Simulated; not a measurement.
**MgF2 (P4_2/mnm): the host for defect calculations**

Aim: the runs on the perfect crystal MgF2 (P4_2/mnm) that a defect calculation needs first.

Program: an electronic-structure code. Level of theory: plane-wave PAW DFT, PBEsol; relaxation of the defect-free supercell from random displacements, a test of the host's stability; PAW set soft_1. Results are calculated unless marked as measured.

**1. The starting structure**

The cell holds 72 atoms: 24 Mg and 48 F. Its edges and angles: a = 9.279 Å, b = 9.279 Å, c = 9.191 Å, α = 90.0°, β = 90.0°, γ = 90.0°.

**2. Defect free supercell relaxed from displaced atoms**

The input displaces the atoms at random before the relaxation, so that it can leave a symmetric saddle if there is one.

pristine.rattled/input.yaml reads:

```yaml
crystal:
  lattice:
    - [9.2787372298, 0.0, 0.0]
    - [0.0, 9.2787372298, 0.0]
    - [0.0, 0.0, 9.1909235511]
  atoms:
    - { symbol: Mg, position: [0.25, 0.25, 0.1666666667] }
    - { symbol: Mg, position: [0.0, 0.0, 0.0] }
    - { symbol: F, position: [0.3482686924, 0.3482686924, 0.0] }
    - { symbol: F, position: [0.4017313076, 0.0982686924, 0.1666666667] }
    - { symbol: F, position: [0.1517313076, 0.1517313076, 0.0] }
    - { symbol: F, position: [0.0982686924, 0.4017313076, 0.1666666667] }
    - { symbol: Mg, position: [0.25, 0.25, 0.5] }
    - { symbol: Mg, position: [0.0, 0.0, 0.3333333333] }
    - { symbol: F, position: [0.3482686924, 0.3482686924, 0.3333333333] }
    - { symbol: F, position: [0.4017313076, 0.0982686924, 0.5] }
    - { symbol: F, position: [0.1517313076, 0.1517313076, 0.3333333333] }
    - { symbol: F, position: [0.0982686924, 0.4017313076, 0.5] }
    - { symbol: Mg, position: [0.25, 0.25, 0.8333333333] }
    - { symbol: Mg, position: [0.0, 0.0, 0.6666666667] }
    - { symbol: F, position: [0.3482686924, 0.3482686924, 0.6666666667] }
    - { symbol: F, position: [0.4017313076, 0.0982686924, 0.8333333333] }
    - { symbol: F, position: [0.1517313076, 0.1517313076, 0.6666666667] }
    - { symbol: F, position: [0.0982686924, 0.4017313076, 0.8333333333] }
    - { symbol: Mg, position: [0.25, 0.75, 0.1666666667] }
    - { symbol: Mg, position: [0.0, 0.5, 0.0] }
    - { symbol: F, position: [0.3482686924, 0.8482686924, 0.0] }
    - { symbol: F, position: [0.4017313076, 0.5982686924, 0.1666666667] }
    - { symbol: F, position: [0.1517313076, 0.6517313076, 0.0] }
    - { symbol: F, position: [0.0982686924, 0.9017313076, 0.1666666667] }
    - { symbol: Mg, position: [0.25, 0.75, 0.5] }
    - { symbol: Mg, position: [0.0, 0.5, 0.3333333333] }
    - { symbol: F, position: [0.3482686924, 0.8482686924, 0.3333333333] }
    - { symbol: F, position: [0.4017313076, 0.5982686924, 0.5] }
    - { symbol: F, position: [0.1517313076, 0.6517313076, 0.3333333333] }
    - { symbol: F, position: [0.0982686924, 0.9017313076, 0.5] }
    - { symbol: Mg, position: [0.25, 0.75, 0.8333333333] }
    - { symbol: Mg, position: [0.0, 0.5, 0.6666666667] }
    - { symbol: F, position: [0.3482686924, 0.8482686924, 0.6666666667] }
    - { symbol: F, position: [0.4017313076, 0.5982686924, 0.8333333333] }
    - { symbol: F, position: [0.1517313076, 0.6517313076, 0.6666666667] }
    - { symbol: F, position: [0.0982686924, 0.9017313076, 0.8333333333] }
    - { symbol: Mg, position: [0.75, 0.25, 0.1666666667] }
    - { symbol: Mg, position: [0.5, 0.0, 0.0] }
    - { symbol: F, position: [0.8482686924, 0.3482686924, 0.0] }
    - { symbol: F, position: [0.9017313076, 0.0982686924, 0.1666666667] }
    - { symbol: F, position: [0.6517313076, 0.1517313076, 0.0] }
    - { symbol: F, position: [0.5982686924, 0.4017313076, 0.1666666667] }
    - { symbol: Mg, position: [0.75, 0.25, 0.5] }
    - { symbol: Mg, position: [0.5, 0.0, 0.3333333333] }
    - { symbol: F, position: [0.8482686924, 0.3482686924, 0.3333333333] }
    - { symbol: F, position: [0.9017313076, 0.0982686924, 0.5] }
    - { symbol: F, position: [0.6517313076, 0.1517313076, 0.3333333333] }
    - { symbol: F, position: [0.5982686924, 0.4017313076, 0.5] }
    - { symbol: Mg, position: [0.75, 0.25, 0.8333333333] }
    - { symbol: Mg, position: [0.5, 0.0, 0.6666666667] }
    - { symbol: F, position: [0.8482686924, 0.3482686924, 0.6666666667] }
    - { symbol: F, position: [0.9017313076, 0.0982686924, 0.8333333333] }
    - { symbol: F, position: [0.6517313076, 0.1517313076, 0.6666666667] }
    - { symbol: F, position: [0.5982686924, 0.4017313076, 0.8333333333] }
    - { symbol: Mg, position: [0.75, 0.75, 0.1666666667] }
    - { symbol: Mg, position: [0.5, 0.5, 0.0] }
    - { symbol: F, position: [0.8482686924, 0.8482686924, 0.0] }
    - { symbol: F, position: [0.9017313076, 0.5982686924, 0.1666666667] }
    - { symbol: F, position: [0.6517313076, 0.6517313076, 0.0] }
    - { symbol: F, position: [0.5982686924, 0.9017313076, 0.1666666667] }
    - { symbol: Mg, position: [0.75, 0.75, 0.5] }
    - { symbol: Mg, position: [0.5, 0.5, 0.3333333333] }
    - { symbol: F, position: [0.8482686924, 0.8482686924, 0.3333333333] }
    - { symbol: F, position: [0.9017313076, 0.5982686924, 0.5] }
    - { symbol: F, position: [0.6517313076, 0.6517313076, 0.3333333333] }
    - { symbol: F, position: [0.5982686924, 0.9017313076, 0.5] }
    - { symbol: Mg, position: [0.75, 0.75, 0.8333333333] }
    - { symbol: Mg, position: [0.5, 0.5, 0.6666666667] }
    - { symbol: F, position: [0.8482686924, 0.8482686924, 0.6666666667] }
    - { symbol: F, position: [0.9017313076, 0.5982686924, 0.8333333333] }
    - { symbol: F, position: [0.6517313076, 0.6517313076, 0.6666666667] }
    - { symbol: F, position: [0.5982686924, 0.9017313076, 0.8333333333] }
basis:
  ecutwfc: 420
  xc_grid: 2
hamiltonian:
  xc: pbesol
  pseudopotentials: { kind: paw, paw: { folder: soft_1 }, xc_functional: pbe }
kpoints:
  mp_grid: { grid: [1, 1, 1], shift: [0.25, 0.25, 0.25] }
scf:
  occupations: { method: fermi_dirac, width: 0.01 }
  max_iter: 80
output:
  forces: true
relax:
  f_tol: 0.01
  max_steps: 120
  random_displacement: { amplitude: 0.08, seed: 8870 }
checkpoint:
  write: "../pristine.rattled.run"
  compress: false
  write_wavefunctions: false
  write_every: 100000
```

The run is started by

```console
> dft run input.yaml --threads 4 --pin off --max-ram 7536MiB --backend cpu --events-out ev --progress --plain --runs-dir out
```

Numbers of over 12 decimals in the logs are rounded to 6 here.

Log:

```text
[... repeated set-up lines and file paths are left out, and long positions are rounded to six places ...]
Engine: dft, aarch64-unknown-linux-gnu
Pseudopotentials: kind: paw
Pseudopotential: Mg, paw, valence charge 10, recommended cutoff 420 eV (normal), soft_1/Mg.paw
Pseudopotential: F, paw, valence charge 7, recommended cutoff 420 eV (normal), soft_1/F.paw
Functional definition: PBEsol
  exchange = pbesol_x
  correlation = pbesol_c
Crystal: 72 atoms, lattice volume = 791.292 Å³
Basis set: ecut = 420 eV, 15483 PW (Γ), exchange–correlation on 128×128×128 points (8 copies of the dense FFT grid, shifted against one another)
Bands: 360, of which v1, the nominal top of the filled ones, is band 288 counted from 1 (287 counted from 0)
Symmetry: 1 space group operations
k-points: 1
Non-local potential: Mg, projectors of the file, l = 0: 3, l = 1: 2, l = 2: 1
Non-local potential: F, projectors of the file, l = 0: 2, l = 1: 2, l = 2: 1
PAW form: soft (Blöchl's): semilocal exchange-correlation on the pseudo side does not see the compensation charge
PAW frozen core: Mg, regenerated for the run's functional, and the local potential with it (the file was generated under x = pbe(κ = 0.804, μ = 0.219515), c = pbe(β = 0.066725))
PAW frozen core: F, regenerated for the run's functional, and the local potential with it (the file was generated under x = pbe(κ = 0.804, μ = 0.219515), c = pbe(β = 0.066725))
PAW one-centre angular grid: Mg, 110 points (default); XC on 64 Gauss nodes
PAW one-centre angular grid: F, 110 points (default); XC on 64 Gauss nodes
Initial density: superposition of atomic densities (chi_scale 0.1, normalization cell, long waves kept (reshape's long-wave potential 0.12 eV rms))
Initial wavefunctions: pseudopotential atomic-orbital guess
Functional: x = pbesol(κ = 0.804, μ = 0.123457), c = pbesol(β = 0.046)
SCF iter   1: F=—  HF=-84453.958321 eV  |F-HF|=—  |Δ(HF+E_count)|=         —  Δρ=1.16e-1  dr2=7.11e1  ethr=3.10e-3  ⟨swp⟩=6.0  Hψ=1539  notcnv=0  defer=21
preconditioner: auto → Resta (q_TF=auto, 2.588 Å⁻¹)  ε∞=3.0  [insulator: Δε(μ)=5.865 eV  Ē_g=18.328 eV  σ=0.010 eV  W_gap=1.00  n_scr=250 (ndim 8)  ℏωp=25.9 eV  f_vac=0.005  D(μ)=0.00/eV (n_scr^D=0)  ε∞_Penn≈3.0]
SCF iter   2: F=—  HF=-84432.510736 eV  |F-HF|=—  |Δ(HF+E_count)|=    2.14e1  Δρ=4.78e-2  dr2=1.56e1  ethr=3.10e-3  ⟨swp⟩=3.0  Hψ=685  notcnv=0  defer=68
SCF iter   3: F=—  HF=-84429.550091 eV  |F-HF|=—  |Δ(HF+E_count)|=    2.96e0  Δρ=1.86e-2  dr2=2.88e0  ethr=2.71e-3  ⟨swp⟩=2.0  Hψ=560  notcnv=0  defer=68
SCF iter   4: F=—  HF=-84428.883826 eV  |F-HF|=—  |Δ(HF+E_count)|=   6.66e-1  Δρ=4.12e-3  dr2=1.61e-1  ethr=5.00e-4  ⟨swp⟩=3.0  Hψ=584  notcnv=0  defer=68
SCF iter   5: F=—  HF=-84428.889936 eV  |F-HF|=—  |Δ(HF+E_count)|=   6.11e-3  Δρ=1.49e-3  dr2=1.21e-2  ethr=2.80e-5  ⟨swp⟩=2.0  Hψ=573  notcnv=0  defer=68
SCF iter   6: F=—  HF=-84428.900815 eV  |F-HF|=—  |Δ(HF+E_count)|=   1.09e-2  Δρ=1.14e-3  dr2=5.55e-3  ethr=2.10e-6  ⟨swp⟩=2.0  Hψ=488  notcnv=0  defer=68
SCF iter   7: F=—  HF=-84428.899851 eV  |F-HF|=—  |Δ(HF+E_count)|=   9.64e-4  Δρ=1.45e-4  dr2=1.06e-4  ethr=9.63e-7  ⟨swp⟩=2.0  Hψ=488  notcnv=0  defer=68
SCF iter   8: F=—  HF=-84428.901953 eV  |F-HF|=—  |Δ(HF+E_count)|=   2.10e-3  Δρ=3.86e-5  dr2=6.65e-6  ethr=1.84e-8  ⟨swp⟩=2.0  Hψ=484  notcnv=0  defer=68
SCF iter   9: F=-84428.901955 eV  HF=-84428.901956 eV  |F-HF|=4.56e-7  |Δ(HF+E_count)|=   2.47e-6  Δρ=1.95e-5  dr2=1.73e-6  ethr=4.34e-10  ⟨swp⟩=4.0  Hψ=1128  notcnv=0
SCF 1 converged in 9 iterations: F = -84428.901955 eV  dr2 = 1.73e-6
  greatest PAW one-centre occupation: 1.000 electrons in one spin orbital (limit 2), on the Mg atom at site 13 (counted from 0), in its partial waves of l = 0
relax step   1: F+E_penalty+E_count = -84428.90195507 eV  Δ(F+E_penalty+E_count) = +0.000e0 eV  max|allowed force component| = 1.586e0 eV/Å  Δτ_max = 0.0000 Å  (9 SCF iters, dr2 threshold 2.50e-6 eV, accepted)
[... the SCF cycles and remarks between the steps are left out from here to the last step ...]
relax step   2: F+E_penalty+E_count = -84429.91878749 eV  Δ(F+E_penalty+E_count) = -1.017e0 eV  max|allowed force component| = 1.078e0 eV/Å  Δτ_max = 0.0576 Å  (5 SCF iters, dr2 threshold 1.00e-4 eV, accepted)
relax step   3: F+E_penalty+E_count = -84430.77179125 eV  Δ(F+E_penalty+E_count) = -8.530e-1 eV  max|allowed force component| = 9.500e-3 eV/Å  Δτ_max = 0.0733 Å  (6 SCF iters, dr2 threshold 7.26e-5 eV, accepted)
iter 1 solved again at ethr=1.09e-9 eV; its pass at ethr=3.10e-3 eV (dr2=6.26e-6 eV) is discarded
SCF iter   1: F=—  HF=-84430.771852 eV  |F-HF|=—  |Δ(HF+E_count)|=         —  Δρ=3.41e-5  dr2=6.26e-6  ethr=1.09e-9  ⟨swp⟩=1.0  Hψ=865  notcnv=0  defer=68
SCF iter   2: F=—  HF=-84430.771792 eV  |F-HF|=—  |Δ(HF+E_count)|=   5.91e-5  Δρ=1.20e-5  dr2=1.45e-6  ethr=1.09e-9  ⟨swp⟩=2.0  Hψ=516  notcnv=0  defer=68
SCF iter   3: F=—  HF=-84430.771793 eV  |F-HF|=—  |Δ(HF+E_count)|=   6.41e-7  Δρ=6.74e-6  dr2=4.92e-7  ethr=2.52e-10  ⟨swp⟩=3.0  Hψ=466  notcnv=0  defer=68
SCF iter   4: F=-84430.771793 eV  HF=-84430.771793 eV  |F-HF|=1.89e-10  |Δ(HF+E_count)|=   3.86e-7  Δρ=1.25e-6  dr2=9.54e-9  ethr=1.74e-11  ⟨swp⟩=3.0  Hψ=1136  notcnv=0
SCF 4 converged in 4 iterations: F = -84430.771793 eV  dr2 = 9.54e-9
relax step   4: F+E_penalty+E_count = -84430.77179350 eV  Δ(F+E_penalty+E_count) = -2.244e-6 eV  max|allowed force component| = 9.657e-3 eV/Å  Δτ_max = 0.0000 Å  (4 SCF iters, accepted)
SCF converged after 4 iterations
Free energy (F): -84430.771793 eV
Harris-Foulkes:  -84430.771793 eV  (|F-HF|=1.89e-10)
Internal energy: -84430.771793 eV  (E = F + TS)
E sigma→0 (E₀):  -84430.771793 eV
Fermi energy:    5.892020 eV
--- Per-component energies (eV) ---
  E_band       = -9895.089962
  E_kinetic    = 11248.137285
  E_local      = -66311.384898  (includes V_loc(G=0)·N_el)
  E_nonlocal   = 8887.908907
  E_hartree    = 23177.901093
  E_xc         = -4307.814758
  E_vxc        = -5564.177646  (∫ρ·V_xc dr)
  E_paw        = -16474.491000  (= ΣΔE_a)
  E_vpaw       = -4511.414326  (= ΣTr[D̂ρ^β])
  E_aug_tail   = 0.030777  (compensation charges beyond the density's cutoff)
  E_ewald      = -40654.509143
  E_core_change = 3.449944  (= ΣΔE_core)
  E_smearing   = -0.000000  (= −TS)
  E_closure    = -0.000000  (closes the sum)
  Σ components = -84430.771793   (vs F -84430.771793, Δ=0.00e0)
--- Forces (eV/Å), atoms counted from 1 ---
  atom   1  Mg    -0.00013470    -0.00049859     0.00285826
  atom   2  Mg    -0.00761015    -0.00501605     0.00310986
  atom   3  F      0.00229637     0.00203590     0.00133746
  atom   4  F      0.00196654    -0.00280403     0.00173371
  atom   5  F      0.00328724    -0.00118150     0.00331151
  atom   6  F     -0.00238124    -0.00151657     0.00115593
  atom   7  Mg     0.00512462     0.00057479     0.00675155
  atom   8  Mg     0.00249602    -0.00298626    -0.00042140
  atom   9  F      0.00167869    -0.00442152    -0.00143735
  atom  10  F      0.00046085    -0.00378543     0.00235627
  atom  11  F      0.00051918     0.00161586     0.00393026
  atom  12  F     -0.00211593    -0.00151316    -0.00423575
  atom  13  Mg    -0.00496394     0.00702894     0.00186194
  atom  14  Mg     0.00736610     0.00409838    -0.00020918
  atom  15  F     -0.00245340     0.00244885    -0.00038094
  atom  16  F     -0.00039406     0.00413403    -0.00139838
  atom  17  F     -0.00071904     0.00180586    -0.00002278
  atom  18  F      0.00469923    -0.00043077    -0.00003116
  atom  19  Mg    -0.00289345    -0.00167692    -0.00376722
  atom  20  Mg    -0.00521448    -0.00056267    -0.00236853
  atom  21  F      0.00166845     0.00436019    -0.00530480
  atom  22  F      0.00236990     0.00232514    -0.00965684
  atom  23  F      0.00116045    -0.00153691     0.00434865
  atom  24  F      0.00476799     0.00355922     0.00081297
  atom  25  Mg    -0.00267989     0.00533220    -0.00258098
  atom  26  Mg    -0.00274788     0.00120652     0.00268873
  atom  27  F     -0.00338708     0.00069219     0.00013997
  atom  28  F     -0.00461599     0.00245769    -0.00477191
  atom  29  F      0.00295550     0.00082314    -0.00418827
  atom  30  F      0.00211990    -0.00417135    -0.00057764
  atom  31  Mg    -0.00377453    -0.00267542     0.00204524
  atom  32  Mg     0.00123220    -0.00802747    -0.00465948
  atom  33  F      0.00084336     0.00147454     0.00364239
  atom  34  F     -0.00349929     0.00650997    -0.00241841
  atom  35  F     -0.00231074     0.00422535     0.00052091
  atom  36  F      0.00161521    -0.00201281    -0.00076375
  atom  37  Mg    -0.00696074    -0.00102546     0.00365192
  atom  38  Mg    -0.00212573    -0.00198882     0.00186275
  atom  39  F     -0.00052504     0.00599461     0.00176337
  atom  40  F      0.00082556     0.00014218     0.00230664
[...]
atom  61  Mg     0.00527931    -0.00036859    -0.00173659
  atom  62  Mg     0.00025227    -0.00337777    -0.00545450
  atom  63  F     -0.00015537    -0.00236775     0.00199183
  atom  64  F      0.00063678     0.00186160    -0.00649923
  atom  65  F      0.00530849     0.00093559    -0.00138828
  atom  66  F      0.00125948    -0.00584224    -0.00053118
  atom  67  Mg     0.00452927    -0.00216893     0.00263701
  atom  68  Mg     0.00451869    -0.00266355    -0.00239454
  atom  69  F     -0.00044971    -0.00331771     0.00416969
  atom  70  F      0.00256791     0.00473808    -0.00209228
  atom  71  F     -0.00241870     0.00239894    -0.00433951
  atom  72  F     -0.00002806    -0.00474003    -0.00381296
  max |Σ_I F_I| component: 7.31e-5 eV/Å
--- Relaxed structure (4 steps of the walk, 4 accepted, 0 SCFs on fresh bases) ---
  F+E_penalty+E_count = -84430.77179350 eV   max|allowed force component| = 9.657e-3 eV/Å
  atoms:
    - { symbol: Mg, position: [0.250178, 0.250581, 0.165644] }
    - { symbol: Mg, position: [0.000271, 0.000424, -0.001021] }
    - { symbol: F, position: [0.348448, 0.348674, -0.001061] }
    - { symbol: F, position: [0.401879, 0.098914, 0.165749] }
    - { symbol: F, position: [0.151744, 0.152248, -0.000976] }
    - { symbol: F, position: [0.098643, 0.402424, 0.165823] }
    - { symbol: Mg, position: [0.249922, 0.250438, 0.498959] }
    - { symbol: Mg, position: [6.0149666084604874e-5, 0.000483, 0.332395] }
    - { symbol: F, position: [0.348271, 0.348897, 0.332496] }
    - { symbol: F, position: [0.401837, 0.098930, 0.498945] }
    - { symbol: F, position: [0.151742, 0.152203, 0.332177] }
    - { symbol: F, position: [0.098459, 0.402321, 0.499315] }
    - { symbol: Mg, position: [0.250111, 0.250328, 0.832301] }
    - { symbol: Mg, position: [6.627769822865063e-5, 0.000314, 0.665703] }
    - { symbol: F, position: [0.348556, 0.348505, 0.665724] }
    - { symbol: F, position: [0.401727, 0.098602, 0.832466] }
    - { symbol: F, position: [0.151850, 0.152027, 0.665670] }
    - { symbol: F, position: [0.098418, 0.402186, 0.832465] }
    - { symbol: Mg, position: [0.250185, 0.750430, 0.165948] }
    - { symbol: Mg, position: [0.000272, 0.500546, -0.000793] }
    - { symbol: F, position: [0.348611, 0.848662, -0.000633] }
    - { symbol: F, position: [0.401654, 0.598497, 0.166047] }
    - { symbol: F, position: [0.151851, 0.652320, -0.000942] }
    - { symbol: F, position: [0.098304, 0.901983, 0.165771] }
    - { symbol: Mg, position: [0.250291, 0.750438, 0.499236] }
    - { symbol: Mg, position: [0.000198, 0.500535, 0.332556] }
    - { symbol: F, position: [0.348668, 0.848682, 0.332510] }
    - { symbol: F, position: [0.401957, 0.598687, 0.499373] }
    - { symbol: F, position: [0.151789, 0.652259, 0.332694] }
    - { symbol: F, position: [0.098493, 0.902212, 0.499050] }
    - { symbol: Mg, position: [0.250421, 0.750573, 0.832511] }
    - { symbol: Mg, position: [0.000115, 0.500725, 0.665981] }
    - { symbol: F, position: [0.348619, 0.848793, 0.665749] }
    - { symbol: F, position: [0.401879, 0.598586, 0.832578] }
    - { symbol: F, position: [0.152000, 0.652181, 0.665919] }
    - { symbol: F, position: [0.098590, 0.902193, 0.832377] }
    - { symbol: Mg, position: [0.750306, 0.250418, 0.165638] }
    - { symbol: Mg, position: [0.500216, 0.000595, -0.000898] }
    - { symbol: F, position: [0.848720, 0.348593, -0.000911] }
    - { symbol: F, position: [0.901836, 0.098633, 0.165604] }
    - { symbol: F, position: [0.651918, 0.152248, -0.001121] }
    - { symbol: F, position: [0.598389, 0.401972, 0.165828] }
    - { symbol: Mg, position: [0.750369, 0.250598, 0.499021] }
    - { symbol: Mg, position: [0.500268, 0.000571, 0.332438] }
    - { symbol: F, position: [0.848608, 0.348757, 0.332332] }
    - { symbol: F, position: [0.901990, 0.098910, 0.499146] }
    - { symbol: F, position: [0.652129, 0.152055, 0.332434] }
    - { symbol: F, position: [0.598552, 0.402132, 0.499113] }
    - { symbol: Mg, position: [0.750370, 0.250569, 0.832320] }
    - { symbol: Mg, position: [0.500188, 0.000753, 0.665719] }
    - { symbol: F, position: [0.848585, 0.348820, 0.665808] }
    - { symbol: F, position: [0.901879, 0.098642, 0.832269] }
    - { symbol: F, position: [0.651944, 0.152327, 0.665646] }
    - { symbol: F, position: [0.598572, 0.402165, 0.832534] }
    - { symbol: Mg, position: [0.750136, 0.750591, 0.165820] }
    - { symbol: Mg, position: [0.500193, 0.500392, -0.000782] }
    - { symbol: F, position: [0.848511, 0.848623, -0.001015] }
    - { symbol: F, position: [0.901717, 0.598717, 0.165898] }
    - { symbol: F, position: [0.651563, 0.652372, -0.000749] }
    - { symbol: F, position: [0.598562, 0.902429, 0.165731] }
    - { symbol: Mg, position: [0.749903, 0.750444, 0.499172] }
    - { symbol: Mg, position: [0.500125, 0.500411, 0.332612] }
    - { symbol: F, position: [0.848325, 0.848823, 0.332526] }
    - { symbol: F, position: [0.901691, 0.598749, 0.499288] }
    - { symbol: F, position: [0.651602, 0.652297, 0.332465] }
    - { symbol: F, position: [0.598468, 0.902383, 0.499181] }
    - { symbol: Mg, position: [0.749960, 0.750515, 0.832469] }
    - { symbol: Mg, position: [0.500122, 0.500300, 0.665921] }
    - { symbol: F, position: [0.848360, 0.848729, 0.665702] }
    - { symbol: F, position: [0.901612, 0.598661, 0.832646] }
    - { symbol: F, position: [0.651787, 0.652095, 0.665932] }
    - { symbol: F, position: [0.598494, 0.902402, 0.832439] }
```

It took 2.1 min on 4 threads of Arm Neoverse N1, shared host; peak memory 1.6 GiB.

The steps of the relaxation:

```csv
step,energy less that of the first step (eV),largest force component (eV/Å)
1,0.0000,1.5858
2,-1.0168,1.0776
3,-1.8698,0.0095
4,-1.8698,0.0097
```

The relaxation ends 26 meV an atom lower than the displaced start, with a largest force component of 0.0097 eV/Å.

**3. Summary of results**

```
symmetric supercell less the displaced and relaxed one : 0.000 eV
```

**Reading.** The energy fell by 1.870 eV from the randomly displaced start; the atoms end within 0.005 Å of the sites as typed, once the mean shift is taken out. The displaced cell ends within 0.01 eV of the symmetric one, so no lower structure shows in this supercell. All at zero temperature.

[Logs are printed without paths, hosts, clocks, repeated set-up lines and the standing remarks that a program may print on its own settings, such as how far it seeks lower states.]

[Hosts, paths, dates, database ids (printed as entryN), source tags and the programs' standing remarks are cut or masked in the printed files.]

[Runs of the host that timed out are not shown.]

[For some hosts the program warned that the k-mesh of the response run may be too coarse for force constants and the static dielectric constant; such warnings are not always shown.]
